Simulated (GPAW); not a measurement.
Entries from a set of simulations; values are calculated unless marked as measured.

```cif
data_mose2
_symmetry_space_group_name_H-M 'P6_3/mmc'
_symmetry_Int_Tables_number 194
_cell_length_a 3.2880
_cell_length_b 3.2880
_cell_length_c 12.9000
_cell_angle_alpha 90.000
_cell_angle_beta 90.000
_cell_angle_gamma 120.000
_cell_volume 120.78
loop_
_atom_site_label
_atom_site_type_symbol
_atom_site_symmetry_multiplicity
_atom_site_Wyckoff_symbol
_atom_site_fract_x
_atom_site_fract_y
_atom_site_fract_z
_atom_site_occupancy
Mo1 Mo 2 c 0.33333 0.66667 0.25000 1
Se1 Se 4 f 0.33333 0.66667 0.62500 1
_calc_subject 'A GW chain in GPAW: MoSe2 (P6_3/mmc)'
_calc_method 'DFT, PBE, plane waves, PAW (and 1 further level or step)'
_calc_program 'GPAW 26.7.0'
_calc_settings_of_one_run 'cutoff 450 eV, GPAW PAW setups 1.2.1 data release, 6×6×2 k-mesh, nbands 170'
_calc_cost '4 runs, 3.5 min in all on 8 MPI ranks of Arm Neoverse V2, shared host (the runs of this entry)'
_calc_notes 'The database entry behind the starting cell has ideal inner coordinates that were not refined. The cell and positions come from the Crystallography Open Database and are kept as given unless a step says otherwise. Limits: no spin-orbit coupling. Bands and cutoff are finite, so the gap is not at the basis limit. The miss can reach some tenths of an eV and take either sign; the mesh is an error of its own. The 6×6×2 mesh is coarse for this cell, which bears on the long-range parts of exchange and screening.'
_calc_pbe_gap '0.87 eV, indirect'
_calc_g0w0_gap_on_the_mesh '1.42 eV'
_calc_gw_settings '6×6×2 mesh, 160 bands, screening to 70 eV, Godby-Needs plasmon pole'
_calc_known_limits 'not at the basis limit; no spin-orbit coupling; coarse k mesh'
```

[Paths, hosts, dates, memory and timing lines, banners, echoed tables and standing remarks are left out of the program output.]

[Logs are printed without paths, hosts, clocks, repeated set-up lines and the standing remarks that a program may print on its own settings, such as how far it seeks lower states.]

[Runs of the session that timed out or met a known fault of the program may be left out.]

[Hosts, paths, dates, database ids (printed as entryN), source tags and the programs' standing remarks are cut or masked in the printed files.]
